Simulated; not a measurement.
# KI (Fm-3m): heat capacity C_V against temperature, fitted and tested on a withheld row

System: KI (Fm-3m), 1 K and 1 I in the cell. Cell as run: a = 4.821, b = 4.821, c = 4.821 Å, angles 60.0, 60.0, 60.0°, 2 atoms. From the study “KI (Fm-3m): phonons and vibrational spectra”.

Method: DFT LDA, scalar-relativistic, plane waves, PAW. Settings shared by all rows: cutoff 420 eV, 8×8×8 k-mesh, 4×4×4 q-mesh, fixed occupations. Without the field, the optical modes at Γ form one degenerate level at 115 cm⁻¹. With the macroscopic field of the longitudinal modes the top of the zone-centre spectrum lies at 146 cm⁻¹, against 115 cm⁻¹ without it. Spin-orbit coupling is left out, which can matter for the heavy elements here. These are harmonic frequencies at zero temperature: anharmonic shifts, linewidths and thermal expansion are left out.

Harmonic thermodynamic functions per atom, from the density of states. Interpolated from a 4×4×4 q mesh.

Computed values, one withheld:

```csv
temperature (K),heat capacity C_V (J/mol-atom/K)
0,0.00
50,15.77
100,21.80
200,?
300,24.55
400,24.72
500,24.80
600,24.84
700,24.87
800,24.88
900,24.90
1000,24.90
```

**Question.** Fit the rows given and predict the heat capacity C_V at temperature = 200 K.

**Law.** At high temperature the harmonic heat capacity approaches 3R as C_V = 3R (1 − Θ²/20T² + b/T⁴), a parabola in 1/T², with Θ the second-moment Debye temperature. Only rows above 0.85 × 3R are used. In symbols, C_V = c0 + c1 w + c2 w², w = 10⁴/T², with heat capacity C_V in J/mol-atom/K.

**Fit.** Least squares on 9 rows gives c0 = 24.9391, c1 = -3.5393 and c2 = 0.40013.

```csv
temperature (K),w,computed,fit,computed − fit
100,1,21.80,21.800,0.000
300,0.11111,24.55,24.551,-0.001
400,0.0625,24.72,24.719,0.001
500,0.04,24.80,24.798,0.002
600,0.027778,24.84,24.841,-0.001
700,0.020408,24.87,24.867,0.003
800,0.015625,24.88,24.884,-0.004
900,0.012346,24.90,24.895,0.005
1000,0.01,24.90,24.904,-0.004
```

The intercept, 24.94, stands against 3R = 24.94 J/(mol K). From the linear term, Θ = √(−20 × 10⁴ c1 / c0) = 168 K.

**Prediction.** At temperature = 200 K, w = 0.25, so the law predicts 24.079 J/mol-atom/K. The computed value is 24.08 J/mol-atom/K, within one unit of its last digit of the prediction. The row lies between fitted rows, so this is an interpolation. The miss is of the size of the rounding of the printed values.

Run time: 2.3 min on 4 threads of Arm Neoverse V2, shared host (DFPT phonons, LDA, KI, 2 atoms, k-mesh 8×8×8, cutoff 420 eV, q-mesh 4×4×4).

[Logs are printed without paths, hosts, clocks, repeated set-up lines and the standing remarks that a program may print on its own settings, such as how far it seeks lower states.]

[Hosts, paths, dates, database ids (printed as entryN), source tags and the programs' standing remarks are cut or masked in the printed files.]
